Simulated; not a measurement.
**The self-interstitial Ga_i (6-fold void) in GaN (P6_3mc) at charge +1**

Wanted: the geometry of Ga_i (6-fold void) at charge +1 in GaN (P6_3mc), and the states that it brings. We take a cell of 72 host atoms with 1 Ga put in.

Program: an electronic-structure code. Level of theory: plane-wave PAW DFT, r2SCAN and HSE06; relaxation and single points of a defect supercell at fixed charge in a uniform background. Results are calculated unless marked as measured.

## 1. Starting point

The cell holds 73 atoms: 37 Ga and 36 N. Cell: a = 9.549 Å, b = 9.549 Å, c = 10.367 Å, α = 90.0°, β = 90.0°, γ = 120.0°. It derives from GaN (space group P6_3mc). Nearest the centre at fractional (0.721, 0.776, 0.344): Ga73 at 0.00 Å, N43 at 1.87 Å, Ga41 at 1.87 Å, N67 at 1.87 Å, Ga65 at 1.87 Å, N68 at 1.87 Å, Ga66 at 1.87 Å, N35 at 2.91 Å. The cell carries charge +1.

Structure file:

```xyz
73
Lattice="9.5493 0.0000 0.0000 -4.7746 8.2699 0.0000 0.0000 0.0000 10.3672" Properties=species:S:1:pos:R:3 pbc="T T T"
Ga    1.5915    0.9189    2.5871
Ga    0.0000    1.8377    5.1789
N     1.5915    0.9189    4.5403
N     0.0000    1.8377    1.9485
Ga    1.5915    0.9189    7.7707
Ga    0.0000    1.8377   10.3625
N     1.5915    0.9189    9.7239
N     0.0000    1.8377    7.1321
Ga    0.0000    3.6755    2.5871
Ga   -1.5916    4.5944    5.1789
N     0.0000    3.6755    4.5403
N    -1.5916    4.5944    1.9485
Ga    0.0000    3.6755    7.7707
Ga   -1.5916    4.5944   10.3625
N     0.0000    3.6755    9.7239
N    -1.5916    4.5944    7.1321
Ga   -1.5916    6.4322    2.5871
Ga   -3.1831    7.3510    5.1789
N    -1.5916    6.4322    4.5403
N    -3.1831    7.3510    1.9485
Ga   -1.5916    6.4322    7.7707
Ga   -3.1831    7.3510   10.3625
N    -1.5916    6.4322    9.7239
N    -3.1831    7.3510    7.1321
Ga    4.7747    0.9189    2.5871
Ga    3.1831    1.8377    5.1789
N     4.7747    0.9189    4.5403
N     3.1831    1.8377    1.9485
Ga    4.7747    0.9189    7.7707
Ga    3.1831    1.8377   10.3625
N     4.7747    0.9189    9.7239
N     3.1831    1.8377    7.1321
Ga    3.1832    3.6755    2.5871
Ga    1.5915    4.5944    5.1789
N     3.1832    3.6755    4.5403
N     1.5915    4.5944    1.9485
Ga    3.1832    3.6755    7.7707
Ga    1.5915    4.5944   10.3625
N     3.1832    3.6755    9.7239
N     1.5915    4.5944    7.1321
Ga    1.5916    6.4322    2.5871
Ga    0.0000    7.3510    5.1789
N     1.5916    6.4322    4.5403
N     0.0000    7.3510    1.9485
Ga    1.5916    6.4322    7.7707
Ga    0.0000    7.3510   10.3625
N     1.5916    6.4322    9.7239
N     0.0000    7.3510    7.1321
Ga    7.9577    0.9189    2.5871
Ga    6.3662    1.8377    5.1789
N     7.9577    0.9189    4.5403
N     6.3662    1.8377    1.9485
Ga    7.9577    0.9189    7.7707
Ga    6.3662    1.8377   10.3625
N     7.9577    0.9189    9.7239
N     6.3662    1.8377    7.1321
Ga    6.3662    3.6755    2.5871
Ga    4.7746    4.5944    5.1789
N     6.3662    3.6755    4.5403
N     4.7746    4.5944    1.9485
Ga    6.3662    3.6755    7.7707
Ga    4.7746    4.5944   10.3625
N     6.3662    3.6755    9.7239
N     4.7746    4.5944    7.1321
Ga    4.7746    6.4322    2.5871
Ga    3.1831    7.3510    5.1789
N     4.7746    6.4322    4.5403
N     3.1831    7.3510    1.9485
Ga    4.7746    6.4322    7.7707
Ga    3.1831    7.3510   10.3625
N     4.7746    6.4322    9.7239
N     3.1831    7.3510    7.1321
Ga    3.1831    6.4134    3.5637
```

Known beforehand: the electronic dielectric constant, (5.84, 5.84, 6.02), and the static one, (10.10, 10.10, 11.18), computed on the host (DFPT, PBEsol).

The cell's shortest repeat is 9.5 Å.

## 2. Relaxing the atoms, r2SCAN

Random displacements of about 0.05 Å break the site symmetry at the start, so that the relaxation can reach a distorted minimum if there is one. Forces are taken at one point at (¼, ¼, ¼). The cell holds 1 electron fewer than the neutral one, with a uniform background that keeps it neutral on the whole.

qp1.relax/input.yaml

```yaml
crystal:
  lattice:
    - [3.18308641, 0.0, 0.0]
    - [-1.5915432, 2.75663369, 0.0]
    - [0.0, 0.0, 5.18358056]
  atoms:
    - { symbol: Ga, position: [0.666667, 0.333333, 0.499108] }
    - { symbol: Ga, position: [0.333333, 0.666667, 0.999108] }
    - { symbol: "N", position: [0.666667, 0.333333, 0.875892] }
    - { symbol: "N", position: [0.333333, 0.666667, 0.375892] }
  supercell: [3, 3, 2]
  defects:
    - { interstitial: { symbol: Ga, position: [0.72109, 0.775513, 0.34375] } }
total_charge: 1
basis:
  ecutwfc: 500
  xc_grid: 2
hamiltonian:
  xc: r2scan
kpoints:
  mp_grid: { grid: [1, 1, 1], shift: [0.25, 0.25, 0.25] }
scf:
  occupations: { method: fixed }
  max_iter: 60
output:
  forces: true
  charged_corrections:
    epsilon: [5.84, 5.84, 6.02]
    static_epsilon: [10.1, 10.1, 11.18]
    defect_position: [0.72109, 0.775513, 0.34375]
relax:
  f_tol: 0.02
  max_steps: 60
  random_displacement: { amplitude: 0.05, seed: 1896 }
checkpoint:
  write: "../qp1.relax.run"
  compress: false
  write_wavefunctions: true
  write_every: 100000
```

On the command line:

```console
$ dft run input.yaml --threads 32 --pin off --max-ram 84787MiB --backend cuda --events-out ev --progress --plain --runs-dir out --max-vram 78GiB
```

Numbers of over 12 decimals in the logs are rounded to 6 here.

The program printed:

```text
[... repeated set-up lines and file paths are left out, and long positions are rounded to six places ...]
Engine: dft, aarch64-unknown-linux-gnu
Pseudopotentials: kind: paw
Pseudopotential: Ga, paw, valence charge 13, recommended cutoff 500 eV (meta_gga), Ga.paw
Pseudopotential: N, paw, valence charge 5, recommended cutoff 500 eV (meta_gga), N.paw
Functional definition: r2SCAN
  parameter k0 = 0.174
  parameter k1 = 0.065
  parameter a1 = 4.9479
  exchange = r2scan_x(k0 = k0, k1 = k1, a1 = a1)
  correlation = r2scan_c
[...]
Crystal: 73 atoms, lattice volume = 818.710 Å³
Basis set: ecut = 500 eV, 20899 PW (Γ), exchange–correlation on 144×144×160 points (8 copies of the dense FFT grid, shifted against one another)
Bands: 403, of which v1, the nominal top of the filled ones, is band 330 counted from 1 (329 counted from 0)
Symmetry: 1 space group operations
k-points: 1
Non-local potential: Ga, projectors of the file, l = 0: 2, l = 1: 2, l = 2: 3, l = 3: 1
Non-local potential: N, projectors of the file, l = 0: 2, l = 1: 2, l = 2: 1
PAW form: soft (Blöchl's): semilocal exchange-correlation on the pseudo side does not see the compensation charge
PAW frozen core: Ga, regenerated for the run's functional (the file was generated under x = pbe(κ = 0.804, μ = 0.219515), c = pbe(β = 0.066725))
PAW frozen core: N, regenerated for the run's functional (the file was generated under x = pbe(κ = 0.804, μ = 0.219515), c = pbe(β = 0.066725))
PAW one-centre angular grid: Ga, 590 points (default); XC on 160 Gauss nodes
PAW one-centre angular grid: N, 302 points (default); XC on 160 Gauss nodes
Initial density: superposition of atomic densities (neutral atoms scaled as one to the charged cell's electrons: chi_scale 0, normalization atom), corrected by the library's trained network
Initial wavefunctions: pseudopotential atomic-orbital guess
[...]
Functional: x = r2scan, c = r2scan; τ floored in thin density (d = 2e-4 eV/Å³)
SCF iter   1: F=—  HF=-154135.178814 eV  |Δ(HF+E_count)|=         —  Δρ=2.03e-2  dr2=2.26e0  dr2_τ=3.41e0  Hψ=1390
preconditioner: auto → Resta (q_TF=auto, 2.632 Å⁻¹)  ε∞=4.5  [insulator: Δε(μ)=1.103 eV  Ē_g=17.889 eV  n_scr=242 (ndim 8)  ℏωp=33.3 eV  f_vac=0.007  ε∞_Penn≈4.5]
SCF iter   2: F=—  HF=-154135.862241 eV  |Δ(HF+E_count)|=   6.83e-1  Δρ=8.15e-3  dr2=3.77e-1  dr2_τ=1.83e-2  Hψ=774
[...]
SCF iter   8: F=-154135.767288 eV  HF=-154135.767287 eV  |Δ(HF+E_count)|=   7.30e-6  Δρ=1.58e-5  dr2=1.76e-6  dr2_τ=9.44e-8  Hψ=1397
SCF 1 converged in 8 iterations: F = -154135.767288 eV  dr2 = 1.76e-6
  greatest PAW one-centre occupation: 0.996 electrons in one spin orbital (limit 2), on the Ga atom at site 65 (counted from 0), in its partial waves of l = 2
relax step   1: F+E_penalty+E_count = -154135.76728820 eV  Δ(F+E_penalty+E_count) = +0.000e0 eV  max|allowed force component| = 1.261e1 eV/Å  Δτ_max = 0.0000 Å  (8 SCF iters, dr2 threshold 1.00e-5 eV, accepted)
[... the SCF cycles and remarks between the steps are left out from here to the last step ...]
relax step   2: F+E_penalty+E_count = -154142.78166892 eV  Δ(F+E_penalty+E_count) = -7.014e0 eV  max|allowed force component| = 4.170e0 eV/Å  Δτ_max = 0.1963 Å  (7 SCF iters, dr2 threshold 1.00e-4 eV, accepted)
relax step   3: F+E_penalty+E_count = -154144.81071705 eV  Δ(F+E_penalty+E_count) = -2.029e0 eV  max|allowed force component| = 1.483e0 eV/Å  Δτ_max = 0.1947 Å  (6 SCF iters, dr2 threshold 1.00e-4 eV, accepted)
relax step   4: F+E_penalty+E_count = -154145.36569986 eV  Δ(F+E_penalty+E_count) = -5.550e-1 eV  max|allowed force component| = 9.775e-1 eV/Å  Δτ_max = 0.2000 Å  (6 SCF iters, dr2 threshold 1.00e-4 eV, accepted)
relax step   5: F+E_penalty+E_count = -154145.60118315 eV  Δ(F+E_penalty+E_count) = -2.355e-1 eV  max|allowed force component| = 5.329e-1 eV/Å  Δτ_max = 0.1951 Å  (6 SCF iters, dr2 threshold 1.00e-4 eV, accepted)
relax step   6: F+E_penalty+E_count = -154145.81934601 eV  Δ(F+E_penalty+E_count) = -2.182e-1 eV  max|allowed force component| = 4.904e-1 eV/Å  Δτ_max = 0.2000 Å  (6 SCF iters, dr2 threshold 8.44e-5 eV, accepted)
relax step   7: F+E_penalty+E_count = -154145.82892230 eV  Δ(F+E_penalty+E_count) = -9.576e-3 eV  max|allowed force component| = 1.066e0 eV/Å  Δτ_max = 0.1805 Å  (6 SCF iters, dr2 threshold 7.15e-5 eV, accepted)
relax step   8: F+E_penalty+E_count = -154145.92498556 eV  Δ(F+E_penalty+E_count) = -9.606e-2 eV  max|allowed force component| = 6.447e-1 eV/Å  Δτ_max = 0.1908 Å  (6 SCF iters, dr2 threshold 1.00e-4 eV, accepted)
relax step   9: F+E_penalty+E_count = -154145.99640761 eV  Δ(F+E_penalty+E_count) = -7.142e-2 eV  max|allowed force component| = 2.461e-1 eV/Å  Δτ_max = 0.1390 Å  (6 SCF iters, dr2 threshold 1.00e-4 eV, accepted)
relax step  10: F+E_penalty+E_count = -154146.01614679 eV  Δ(F+E_penalty+E_count) = -1.974e-2 eV  max|allowed force component| = 1.177e-1 eV/Å  Δτ_max = 0.0412 Å  (6 SCF iters, dr2 threshold 8.82e-6 eV, accepted)
relax step  11: F+E_penalty+E_count = -154146.01930265 eV  Δ(F+E_penalty+E_count) = -3.156e-3 eV  max|allowed force component| = 4.928e-2 eV/Å  Δτ_max = 0.0194 Å  (6 SCF iters, dr2 threshold 2.02e-6 eV, accepted)
relax step  12: F+E_penalty+E_count = -154146.02001588 eV  Δ(F+E_penalty+E_count) = -7.132e-4 eV  max|allowed force component| = 6.672e-3 eV/Å  Δτ_max = 0.0072 Å  (6 SCF iters, dr2 threshold 4.26e-7 eV, accepted)
[...]
iter 1 solved again at ethr=7.63e-12 eV; its pass at ethr=3.10e-3 eV (dr2=5.03e-8 eV) is discarded
[...]
SCF iter   2: F=-154146.020016 eV  HF=-154146.020016 eV  |Δ(HF+E_count)|=   2.15e-9  Δρ=1.19e-6  dr2=1.19e-8  dr2_τ=9.38e-10  Hψ=1108
SCF 13 converged in 2 iterations: F = -154146.020016 eV  dr2 = 1.19e-8
relax step  13: F+E_penalty+E_count = -154146.02001592 eV  Δ(F+E_penalty+E_count) = -3.417e-8 eV  max|allowed force component| = 6.644e-3 eV/Å  Δτ_max = 0.0000 Å  (2 SCF iters, accepted)
[...]
NSCF: frozen V_eff on 1 k-points
the band table was solved once a step of the walk had ended and its energy, with any forces and stress, was formed, with the checks that follow a solve (1945 applications of the Hamiltonian). They found nothing against the state; [...]
[...]
iter 1 solved again at ethr=1.85e-12 eV; its pass at ethr=3.10e-3 eV (dr2=1.22e-8 eV) is discarded
SCF iter   1: F=—  HF=-154146.020016 eV  |Δ(HF+E_count)|=         —  Δρ=1.19e-6  dr2=1.19e-8  dr2_τ=9.39e-10  Hψ=1450
[...]
SCF iter   2: F=-154146.020016 eV  HF=-154146.020016 eV  |Δ(HF+E_count)|=   5.70e-9  Δρ=8.09e-7  dr2=5.68e-9  dr2_τ=1.12e-10  Hψ=1061
SCF 14 converged in 2 iterations: F = -154146.020016 eV  dr2 = 5.68e-9
[...]
NSCF: frozen V_eff on 1 k-points
the band table was solved once a step of the walk had ended and its energy, with any forces and stress, was formed, with the checks that follow a solve (1444 applications of the Hamiltonian). They found nothing against the state; [...]
SCF converged after 2 iterations
Free energy (F): -154146.020016 eV
Harris-Foulkes:  -154146.020016 eV  (|F-HF|=3.67e-9)
Internal energy: -154146.020016 eV  (E = F + TS)
E sigma→0 (E₀):  -154146.020016 eV
Fermi energy:    11.311093 eV
--- Per-component energies (eV) ---
  E_band       = -399.429966
  E_kinetic    = 9021.904685
  E_local      = -71776.512737  (includes V_loc(G=0)·N_el)
  E_nonlocal   = 17576.959331
  E_hartree    = 33209.742500
  E_xc         = -4448.152996
  E_vxc        = -5232.574002  (∫ρ·V_xc dr)
  E_paw        = -78938.907707  (= ΣΔE_a)
  E_vpaw       = -16694.001437  (= ΣTr[D̂ρ^β])
  E_aug_tail   = -0.000893  (compensation charges beyond the density's cutoff)
  E_vtau       = 285.310089  (kinetic-family band-sum trace: ∫τ·v_τ [+ j·A + Jᵃ·Aᵃ] dr)
  E_ewald      = -58765.824289
  E_core_change = -25.227910  (= ΣΔE_core)
  E_smearing   = -0.000000  (= −TS)
  E_closure    = 0.000000  (closes the sum)
  E_deformation_potential = 18.445377  (in the stress; not in F)
  Σ components = -154146.020016   (vs F -154146.020016, Δ=0.00e0)
--- Forces (eV/Å), atoms counted from 1 ---
  atom   1  Ga     0.00200562    -0.00239819    -0.00260864
  atom   2  Ga     0.00158298    -0.00063683    -0.00024163
  [... 4 atoms left out ...]
  [... 67 more lines of this table ...]
  max |Σ_I F_I| component: 5.09e-3 eV/Å
--- Charged-cell corrections in eV (Makov–Payne, q = +1.000 e, ε = [10.100, 10.100, 11.180]) ---
  F (periodic)     = -154146.020016  (uncorrected; the corrections below are reported, never added to it)
  E_corr1          = +0.209944  (monopole, q²α_M/2ε̄L, of the cell on which ε is isotropic)
  F Makov-Payne    = -154145.810072  (F + E_corr1; no measured alignment; for a localised charge, not one spread in a band: unchecked)
  no potential alignment in this run, which stands beside a crystal: run the host's input off dft write-host-input, and read the two finished runs by dft place-levels (neither reads a slab, a wire or a sheet, whose cell leaves a vacuum)
--- Band table (eV) ---
  k-point 0: bands = ["-7.0091", "-6.7974", "-6.7296", "-6.6434", "-6.4999", "-6.4788", "-6.3885", "-6.3648", "-6.3222", "-6.2836", [... rest cut ...]
--- Relaxed structure (13 steps of the walk, 13 accepted, 0 SCFs on fresh bases) ---
  F+E_penalty+E_count = -154146.02001592 eV   max|allowed force component| = 6.644e-3 eV/Å
  atoms:
    - { symbol: Ga, position: [0.217318, 0.108569, 0.248674] }
    - { symbol: Ga, position: [0.113411, 0.225111, 0.498930] }
    [... 4 atoms left out ...]
  [... 67 more lines of this table ...]
```

Run time: 12 s. Hardware: 1 × NVIDIA GB200 with 32 threads of Arm Neoverse V2, shared host; peak memory 1.8 GiB; 40 s of CPU time.

Step by step:

```tsv
step	energy less that of the first step (eV)	largest force component (eV/Å)
1	0.0000	12.6061
2	-7.0144	4.1699
3	-9.0434	1.4833
4	-9.5984	0.9775
5	-9.8339	0.5329
6	-10.0521	0.4904
7	-10.0616	1.0657
8	-10.1577	0.6447
9	-10.2291	0.2461
10	-10.2489	0.1177
11	-10.2520	0.0493
12	-10.2527	0.0067
13	-10.2527	0.0066
```

The atoms that moved most (Å, from the sites as typed, ahead of the random displacement, the mean shift of all atoms taken out):

```tsv
atom	dx	dy	dz	length
Ga73	0.382	-0.665	0.329	0.835
N67	-0.042	-0.007	0.686	0.688
Ga65	-0.076	-0.040	-0.532	0.539
Ga66	-0.054	0.219	0.273	0.355
Ga58	0.145	-0.134	0.274	0.338
N68	-0.104	0.115	-0.223	0.271
N60	0.038	-0.138	-0.225	0.267
N72	-0.059	0.070	0.187	0.208
```

The largest force component ends at 0.0066 eV/Å, within the tolerance of 0.02 eV/Å. The energy fell by 10.25 eV, counted from the randomly displaced start.

Neighbours of Ga73 at the end:

```tsv
atom	distance (Å)
N67	1.898
N43	2.129
N35	2.136
Ga65	2.253
Ga58	2.435
Ga66	2.438
Ga41	2.571
Ga33	2.573
```

## 3. Single point

The relaxed structure is kept and the sampling changed to a 2×2×2 shifted mesh. This run also reports how far each state near the gap is spread.

The sampling is now a 2×2×2 shifted mesh.

qp1.semi/input.yaml

```yaml
crystal:
  checkpoint: "../qp1.relax.run"
  host: checkpoint
total_charge: 1
basis:
  ecutwfc: 500
  xc_grid: 2
hamiltonian:
  xc: r2scan
kpoints:
  mp_grid: { grid: [2, 2, 2], shift: [0.5, 0.5, 0.5] }
scf:
  occupations: { method: fixed }
  max_iter: 60
output:
  forces: true
  charged_corrections:
    epsilon: [5.84, 5.84, 6.02]
    static_epsilon: [10.1, 10.1, 11.18]
    defect_position: [0.72109, 0.775513, 0.34375]
  eigenvalues: true
  eigenstates: { localisation: true }
checkpoint:
  read: "../qp1.relax.run"
  write: "../qp1.semi.run"
  compress: false
  write_wavefunctions: false
  write_every: 100000
```

The program printed:

```text
[...]
crystal.checkpoint: the structure is that of <dir>, a `relax` run, at its step 13: its result, under r2scan at a charge of 1 e; 73 atoms read, 0 with a starting moment; crystal.structure_sha256 for this input is
[...]
device memory: the entry about to start is reckoned to put 14.8 GiB on a device that reports 172.3 GiB free (of which the cap on the GPU budget leaves the run 78.0 GiB)
GPU FFT provider: cuFFT
GPU libraries: cuBLAS 13.8.1, cuFFT 12.4.0, cuSOLVER 12.3.2
GPU matrix products: emulated (plane waves: as basis.precision tells), large ones in fixed point in workspaces of 1.00 GiB
Crystal: 73 atoms, lattice volume = 818.710 Å³
Basis set: ecut = 500 eV, 20899 PW (Γ), exchange–correlation on 144×144×160 points (8 copies of the dense FFT grid, shifted against one another)
Bands: 403, of which v1, the nominal top of the filled ones, is band 330 counted from 1 (329 counted from 0)
Symmetry: 1 space group operations
[...]
k-points: 4 of 8 (time reversal used)
[...]
GPU buffer pool allocated for 414720 grid points (all kernels)
GPU transforms: local potential: pruned to the plane-wave sphere, on 72×72×75; band sums: pruned to the plane-wave sphere, on 72×72×80
[...]
SCF iter   7: F=-154144.470577 eV  HF=-154144.470577 eV  |Δ(HF+E_count)|=   4.06e-8  Δρ=3.44e-6  dr2=8.13e-8  dr2_τ=1.03e-8  Hψ=8642
SCF 1 converged in 7 iterations: F = -154144.470577 eV  dr2 = 8.13e-8
[...]
SCF converged after 7 iterations
Free energy (F): -154144.470577 eV
[...]
Internal energy: -154144.470577 eV  (E = F + TS)
E sigma→0 (E₀):  -154144.470577 eV
Fermi energy:    11.314188 eV
[...]
--- Forces (eV/Å), atoms counted from 1 ---
  atom   1  Ga    -0.00958096     0.00849007     0.00763281
  atom   2  Ga     0.00230952    -0.00734392     0.00878632
  [... 4 atoms left out ...]
  [... 67 more lines of this table ...]
  max |Σ_I F_I| component: 5.21e-3 eV/Å
[...]
F Makov-Payne    = n/a  (the rows are of the electrons' constant alone; dft place-levels tells what screens the charge)
[...]
--- Band table (eV) ---
[...]
```

Elapsed: 3.5 s, on 1 × NVIDIA GB200 with 32 threads; peak memory 1.6 GiB; 28 s of CPU time.

Reading the cycles: dr2 is the Hartree energy of the density residual (eV), the measure of convergence; HF is the Harris–Foulkes estimate of the energy, which meets the free energy F at convergence.

Under r2SCAN at a 2×2×2 shifted mesh the largest force component on this structure is 0.08 eV/Å.

From eigenstates.tsv, first k-point; energies on the run's zero. The participation number counts the atoms that a state is spread over, of 73; bands count from 0.

```tsv
spin	band	energy (eV)	occupation	participation	largest share on	share
both	324	9.134	2.00	44.1	N24	0.04
both	325	9.183	2.00	40.3	N55	0.04
both	326	9.234	2.00	38.3	N67	0.07
both	327	9.422	2.00	44.8	N67	0.05
both	328	9.469	2.00	42.0	N63	0.04
both	329	11.306	2.00	9.0	Ga73	0.22
both	330	13.504	0.00	41.9	Ga65	0.06
both	331	13.871	0.00	40.1	Ga73	0.08
both	332	14.161	0.00	40.9	Ga73	0.07
both	333	14.484	0.00	64.0	Ga66	0.03
both	334	14.624	0.00	54.5	Ga73	0.05
```

Under r2SCAN at the first k-point of a 2×2×2 shifted mesh, the highest filled state is spread over 9 of 73 atoms, and the lowest empty one, 2.20 eV above it, is spread over 42 of 73 atoms.

(Part 1 of 2 ends here.)

[Logs are printed without paths, hosts, clocks, repeated set-up lines and the standing remarks that a program may print on its own settings, such as how far it seeks lower states.]

[Hosts, paths, dates, database ids (printed as entryN), source tags and the programs' standing remarks are cut or masked in the printed files.]

[A defect's name tells the site on which it was built; relaxed atoms can leave that site.]

[For some hosts the program warned that the k-mesh of the response run may be too coarse for force constants and the static dielectric constant; such warnings are not shown here.]
